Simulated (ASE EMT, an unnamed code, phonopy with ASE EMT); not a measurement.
# Cu3Pd (Pm-3m once relaxed): interatomic potentials against DFT phonons, part 2 of 5

Aim: how well do published interatomic potentials give the phonons of Cu3Pd (Pm-3m once relaxed)?

unnamed code; DFT LDA, scalar-relativistic, plane waves, PAW (first level; the others are named where they enter).

So far. Step 2 (A probe with smearing): No gap opens on this mesh, so smearing is kept; the start stands at -10 GPa. Step 5 (Tight relaxation): The pressure is down to 3.3e-4 GPa, small enough for phonons.

## Step 6: Linear response in the unnamed code

Linear response needs no supercell and no finite shift, so it serves as the reference.

Input file input.yaml:

```yaml
crystal:
  lattice:
    - [3.6115468431, 0.0, 0.0]
    - [0.0, 3.6115468431, 0.0]
    - [0.0, 0.0, 3.6115071981]
  atoms:
    - { symbol: Cu, position: [0.0, 0.5, 0.5] }
    - { symbol: Cu, position: [0.5, 0.0, 0.5] }
    - { symbol: Cu, position: [0.5, 0.5, 0.0] }
    - { symbol: Pd, position: [0.0, 0.0, 0.0] }
kpoints:
  mp_grid: { grid: [8, 8, 8] }
hamiltonian:
  xc: lda
scf:
  occupations: { method: fermi_dirac, width: 0.1 }
output:
  eigenvalues: true
phonons:
  method: dfpt
  qmesh: [2, 2, 2]
  temperatures: { t_max: 1000, t_step: 50 }
  qpath:
    path:
      - [[0.0, 0.0, 0.0], [0.0, 0.50000183, 0.0], [0.50000183, 0.50000183, 0.0], [0.0, 0.0, 0.0], [0.50000183, 0.50000183, 0.49999634], [0.0, 0.50000183, 0.0]]
      - [[0.50000183, 0.50000183, 0.49999634], [0.50000183, 0.50000183, 0.0]]
    npoints: 12
```

Command:

```
dft run input.yaml --threads 2 --pin off --max-ram 5120MiB --backend cpu --events-out ev --progress --plain --runs-dir out
```

Numbers of over 12 decimals in the logs are rounded to 6 here.

Output:

```text
Warning: 32 symmetry operations that the atoms keep within the bar at which the run's group was sought (crystal.symmetry.tolerance 1.0e-5, or twice it) were not taken beside the 16 unitary ones that the detection took (of a slab, those that keep its plane). If the more symmetric cell is meant, write the vectors of crystal.lattice to more decimals, or, with the positions in fractional coordinates, give it by lengths a [...]
[...]
Crystal: 4 atoms, lattice volume = 47.106 Å³
Basis set: ecut = 420 eV, 925 PW (Γ), exchange–correlation on 50×50×50 points (8 copies of the dense FFT grid, shifted against one another)
Bands: 45, of which v1, the nominal top of the filled ones, is band 38 counted from 1 (37 counted from 0)
Symmetry: 16 space group operations
k-points: 75 of 512
[...]
SCF iter   1: F=—  HF=-26512.172039 eV  |F-HF|=—  |Δ(HF+E_count)|=         —  Δρ=2.03e-2  dr2=9.27e-2  ethr=1.77e-3  ⟨swp⟩=5.8  Hψ=12552  notcnv=0  defer=32
[...]
SCF iter  12: F=-26512.145828 eV  HF=-26512.145828 eV  |F-HF|=1.46e-11  |Δ(HF+E_count)|=  7.28e-12  Δρ=4.72e-8  dr2=8.11e-13  ethr=1.00e-12  ⟨swp⟩=8.9  Hψ=15470  notcnv=0
SCF 1 converged in 12 iterations: F = -26512.145828 eV  dr2 = 8.11e-13
[...]
phonons: the bands overlap, so this run is a metal and interpolates without the dipole-dipole term. If the crystal is really an insulator or semiconductor, its LO-TO splitting is missing
NSCF: frozen V_eff on 75 k-points
WARN: eigensolver did not converge (k=59): 1 band(s) unlocked after 20 sweeps at ethr=1.75e-12 eV (storage-precision floor; scheduled 1.00e-12 eV) (lowest unlocked band 44, counted from 0; max residual 6.79e-3 eV among the unlocked bands, 6.79e-3 eV over every band; other slots of this pass that fall short are told together in one closing line; warning suppressed until the next SCF loop or pass starts)
WARN: eigensolver did not converge in 8 slots of this pass, the one above among them; of largest residual over every band (k=64): 1 band(s) unlocked (lowest unlocked band 44, counted from 0; max residual 8.99e-1 eV among the unlocked bands, 8.99e-1 eV over every band); of lowest unlocked band (k=59): band 44
[...]
DFPT response loops at q = (0, 0, 0) (fractional): preconditioner auto → Kerker (q_TF=auto, 2.948 Å⁻¹) (partly filled bands, converged f_vac=0.000); β = 1.00, the filter's whole step (`scf.mixing.beta` (0.50) is not read by the response loops under this deck's `scf.mixing.preconditioner`; to damp them name `kerker` or `kerker_dos`, under which they read `scf.mixing.beta`, and type it under 1.00, their step now; both keys bind the ground state too); Broyden in place of MSR1
[...]
SCF converged after 12 iterations
Free energy (F): -26512.145828 eV
[...]
Internal energy: -26512.100977 eV  (E = F + TS)
E sigma→0 (E₀):  -26512.123402 eV
Entropy (-TS):   -0.044851 eV (-11.213 meV/atom)
Fermi energy:    18.571918 eV
[...]
--- Band table (eV; the first three rows and the last of 75) ---
  k-point 0: bands = [... 34 lower, 18.2093, 18.2094, 18.2094, 20.6106, 20.6106, 20.6108, 27.3188, 27.4408, ... 3 higher]
  k-point 1: bands = [... 34 lower, 17.8610, 17.8610, 18.2050, 19.7106, 21.2493, 21.2493, 27.3808, 27.3848, ... 3 higher]
  k-point 2: bands = [... 34 lower, 17.3818, 17.5362, 18.1551, 18.1951, 22.5788, 22.5788, 27.2312, 27.4420, ... 3 higher]
  k-point 74: bands = [... 34 lower, 17.6827, 17.8319, 17.8319, 18.2947, 18.2947, 18.2947, 23.8460, 23.8460, ... 3 higher]
--- Phonons (Γ-DFPT): 7 representative perturbations + reference (Σ response iterations 27) ---
  ASR residual: 3.576e-4 → 0.000e0 eV/Å²; symmetrization residual: 2.349e-5 eV/Å²
  ASR residual per site (eV/Å²): 1.12e-4 1.12e-4 1.17e-4 3.58e-4
  Γ frequencies (cm⁻¹): 0.00 0.00 0.00 155.23 155.23 155.23 189.78 189.78 189.78 260.15 260.15 260.15
--- Phonons (arbitrary-q DFPT): 6 irreducible q on the 2×2×2 mesh ---
  q = [0.0000, 0.0000, 0.0000] (star 1, of the zone-centre solve; hermiticity 3.95e-6, symmetrization 1.82e-12): -0.00 -0.00 -0.00 155.23 155.23 155.23 189.78 189.78 189.78 260.15 260.15 260.15
  q = [0.0000, 0.0000, -0.5000] (star 1, 7 solved perturbations in 775 linear systems a pass and spin channel, the states on 125 of 512 k-point pairs; hermiticity 2.91e-6, symmetrization 2.06e-12): 113.72 113.72 126.05 126.05 153.59 180.78 195.31 209.95 211.51 211.51 232.66 232.66
  q = [0.0000, -0.5000, 0.0000] (star 2, 12 solved perturbations on 125 of 512 k-point pairs; hermiticity 2.88e-6, symmetrization 1.78e-13): 113.72 113.72 126.04 126.05 153.58 180.78 195.30 209.95 211.51 211.51 232.66 232.66
[...]
sum rule: each row above includes the acoustic sum rule's correction from the zone centre's row sums; it moved no ω² by more than (0.96 cm⁻¹)²
  mesh force constants: q→R imaginary residual 1.79e-17; ASR residual 3.576e-4 → 0.000e0 eV/Å²; symmetrization residual 8.882e-15 eV/Å²
  interpolated dispersion: 74 rows × 12 modes
  density of states and harmonic sums: on the 18×18×18 q-mesh, interpolated from the force constants of a 2×2×2 supercell (no non-analytic term)
  largest difference from the sums on the solved wave vectors: F 8.26e-2 eV, S 1.15e-4 and C_V 3.23e-5 eV/K
  zero-point energy: 0.128445 eV/cell   skipped modes (ω ≤ 0): 3   left out of the sums: 4.29e-5 of the cell's modes: C_V's classical limit lies that fraction below 3 k_B per atom; for a crystal, a wire or a layer, F and S can be off by more, and a phonons.interpolated_qmesh denser along its periods is the remedy for the sampling
```

Run time: 16 min. Hardware: 2 threads of Arm Neoverse V1, shared host; peak memory 1 GiB; 31 min of CPU time.

Numbers from this step:

* sum-rule residual before enforcement: 3.58e-4 eV/Å²
* lowest frequency on the path: 0 cm⁻¹
* share of modes beyond 3i cm⁻¹ on the dense interpolated mesh: 0
* mean frequency: 172.7 cm⁻¹
* Debye temperature (second moment): 337 K
* logarithmic mean frequency: 162.7 cm⁻¹
* highest optical zone-centre mode (no LO-TO term): 260.1 cm⁻¹
* lowest optical zone-centre mode: 155.2 cm⁻¹
* lowest mode on the q mesh (acoustic ones at the zone centre apart): 88.59 cm⁻¹
* zero-point energy per atom: 32.11 meV
* heat capacity at 300 K: 23.45 J/(mol atoms K)
* vibrational entropy at 300 K: 31.90 J/(mol atoms K)

Frequencies (cm⁻¹) at each irreducible wavevector; negative means imaginary. Frequencies by wavevector:

```
 q (fractions)  star  mode 1  mode 2  mode 3  mode 4  mode 10  mode 11  mode 12
         0 0 0     1       0       0       0   155.2    260.1    260.1    260.1
      0 0 -0.5     1   113.7   113.7     126     126    211.5    232.7    232.7
      0 -0.5 0     2   113.7   113.7     126     126    211.5    232.7    232.7
   0 -0.5 -0.5     2   101.2     108     108   150.2    234.1    242.9    242.9
   -0.5 -0.5 0     1   101.2     108     108   150.2    234.1    242.9    242.9
-0.5 -0.5 -0.5     1   88.59   88.59   88.59     100    275.6    275.6    275.6
```

No LO-TO term; unit eigenvectors of the mass-weighted matrix. Modes at Γ, with each element's share of the kinetic energy:

```
mode  frequency (cm⁻¹)  Cu %  Pd %
   1               0.0    64    36
   2               0.0    64    36
   3               0.0    64    36
   4             155.2    70    30
   5             155.2    70    30
   6             155.2    70    30
   7             189.8   100     0
   8             189.8   100     0
   9             189.8   100     0
  10             260.2    66    34
  11             260.2    66    34
  12             260.2    66    34
```

Displacements in mode 6 (155.2 cm⁻¹), the largest set to 1:
```
Cu1  0.00  0.00 -0.07
Cu2  0.00  0.00 -0.07
Cu3  0.00  0.00  1.00
Pd4  0.00  0.00 -0.51
```

Displacements in mode 12 (260.2 cm⁻¹), the largest set to 1:
```
Cu1  0.00  0.00 -1.00
Cu2  0.00  0.00 -1.00
Cu3  0.00  0.00  0.57
Pd4  0.00  0.00  0.85
```

The lowest mode on the 2×2×2 mesh, acoustic ones at Γ apart, lies at 89 cm⁻¹.

## Step 7: The level's own cell, ASE EMT EMT

A level has its own equilibrium cell, which is sought here. A fitted potential has no electrons, so forces cost next to nothing and the supercell can be larger; its curvature is only as good as its fit.

This step: effective-medium theory potential (ASE EMT 3.29).

Input file relax.py:

```python
import os
import numpy as np
from ase.io import read, write
from ase.calculators.emt import EMT
from ase.constraints import FixSymmetry
from ase.optimize import BFGS
from ase.filters import FrechetCellFilter

def calculator(label):
    return EMT()

atoms = read('POSCAR')
atoms.set_constraint(FixSymmetry(atoms, symprec=1e-3))
atoms.calc = calculator('relax')
opt = BFGS(FrechetCellFilter(atoms), trajectory='relax.traj')
if not opt.run(fmax=0.002, steps=80):
    raise RuntimeError('relaxation not converged')
print('cell', atoms.cell.cellpar().round(4), 'volume per atom', round(atoms.get_volume() / len(atoms), 4))
```

Input file POSCAR:

```
Cu Pd
 1.0000000000000000
     3.6115468431109559   -0.0000000000000000    0.0000000000000000
    -0.0000000000000000    3.6115468431109559    0.0000000000000000
     0.0000000000000000    0.0000000000000000    3.6115071981046851
 Cu  Pd 
   3   1
Direct
  0.0000000000000000  0.4999999999999999  0.5000000000000000
  0.4999999999999999 -0.0000000000000000  0.5000000000000000
  0.4999999999999999  0.4999999999999999  0.0000000000000000
  0.0000000000000000  0.0000000000000000  0.0000000000000000
```

Command:

```
OMP_NUM_THREADS=2 python relax.py
```

Output:

```text
[clock times left out]
Step          Energy          fmax
BFGS:    0       -0.076159        0.589499
BFGS:    1       -0.090044        0.509868
BFGS:    2       -0.132812        0.026379
BFGS:    3       -0.132934        0.001267
cell [ 3.671  3.671  3.671 90.    90.    90.   ] volume per atom 12.3674
```

Run time: 0.93 s. Hardware: 2 threads; 0.85 s of CPU time.

The steps of the relaxation:

```
step  energy less that of the first step (eV)  volume (Å³)
   1                                   0.0000        47.11
   2                                  -0.0139        47.40
   3                                  -0.0567        49.36
   4                                  -0.0568        49.47
```

```
conventional cell, symmetrised  before  after  change
                         a (Å)   3.612  3.671  +1.6 %
                         b (Å)   3.612  3.671  +1.6 %
                         c (Å)   3.612  3.671  +1.6 %
              volume (Å³/atom)   11.78  12.37  +5.0 %
```

Final coordinates:

```cif
data_structure
_symmetry_space_group_name_H-M 'P 1'
_symmetry_Int_Tables_number 1
_cell_length_a 3.6710
_cell_length_b 3.6710
_cell_length_c 3.6710
_cell_angle_alpha 90.000
_cell_angle_beta 90.000
_cell_angle_gamma 90.000
_cell_volume 49.47
loop_
_atom_site_label
_atom_site_type_symbol
_atom_site_fract_x
_atom_site_fract_y
_atom_site_fract_z
_atom_site_occupancy
Cu1 Cu 0.00000 0.50000 0.50000 1
Cu2 Cu 0.50000 0.00000 0.50000 1
Cu3 Cu 0.50000 0.50000 0.00000 1
Pd4 Pd 0.00000 0.00000 0.00000 1
```

Numbers from this step:

```
volume per atom : 12.37 Å³
```

Its volume is 5.0 % above that of the first level.

## Step 8: Forces on displaced supercells, ASE EMT EMT (own cell)

Moving one atom of a 3×3×3 supercell by 0.02 Å and reading all forces gives a row of force constants; symmetry keeps the number of cells small.

Input file forces.py:

```python
import os
import numpy as np
from ase.io import read, write
from ase.calculators.emt import EMT
from glob import glob

def calculator(label):
    return EMT()

forces = []
for name in sorted(glob('POSCAR-*')):
    atoms = read(name, format='vasp')
    atoms.calc = calculator(name.replace('POSCAR', 'disp'))
    forces.append(atoms.get_forces())
    print(name, 'energy', round(atoms.get_potential_energy(), 6), 'eV  largest force', round(float(abs(forces[-1]).max()), 5), 'eV/A', flush=True)
np.save('forces.npy', np.array(forces))
```

Input file POSCAR:

```
Cu Pd
 1.0000000000000000
     3.6709616000000009    0.0000000000000000    0.0000000000000000
     0.0000000000000000    3.6709616000000009    0.0000000000000000
     0.0000000000000000    0.0000000000000000    3.6709616000000009
 Cu  Pd 
   3   1
Direct
  0.0000000000000000  0.5000000000000000  0.5000000000000000
  0.5000000000000000  0.0000000000000000  0.5000000000000000
  0.5000000000000000  0.5000000000000000  0.0000000000000000
  0.0000000000000000  0.0000000000000000  0.0000000000000000
```

Input file displace.py:

```python
import phonopy
from phonopy.interface.calculator import read_crystal_structure, write_supercells_with_displacements

cell, info = read_crystal_structure('POSCAR', interface_mode='vasp')
ph = phonopy.Phonopy(cell, supercell_matrix=[3, 3, 3], primitive_matrix='P')
ph.generate_displacements(distance=0.02)
write_supercells_with_displacements('vasp', ph.supercell, ph.supercells_with_displacements)
ph.save('phonopy_disp.yaml')
print(len(ph.supercells_with_displacements), 'displaced supercells of', len(ph.supercell), 'atoms')
```

Command:

```
python displace.py
OMP_NUM_THREADS=2 python forces.py
```

Output:

```text
POSCAR-001 energy -3.587837 eV  largest force 0.11523 eV/A
POSCAR-002 energy -3.587229 eV  largest force 0.19915 eV/A
```

Run time: 0.69 s. Hardware: 2 threads.

The largest force components lie between 0.12 and 0.20 eV/Å.

(Part 2 of 5 ends here.)

[Host names and launcher messages were left out of these logs when they were recorded.]

[Logs are printed without paths, hosts, clocks, repeated set-up lines and the standing remarks that a program may print on its own settings, such as how far it seeks lower states.]

[Hosts, paths, dates, database ids (printed as entryN), source tags and the programs' standing remarks are cut or masked in the printed files.]
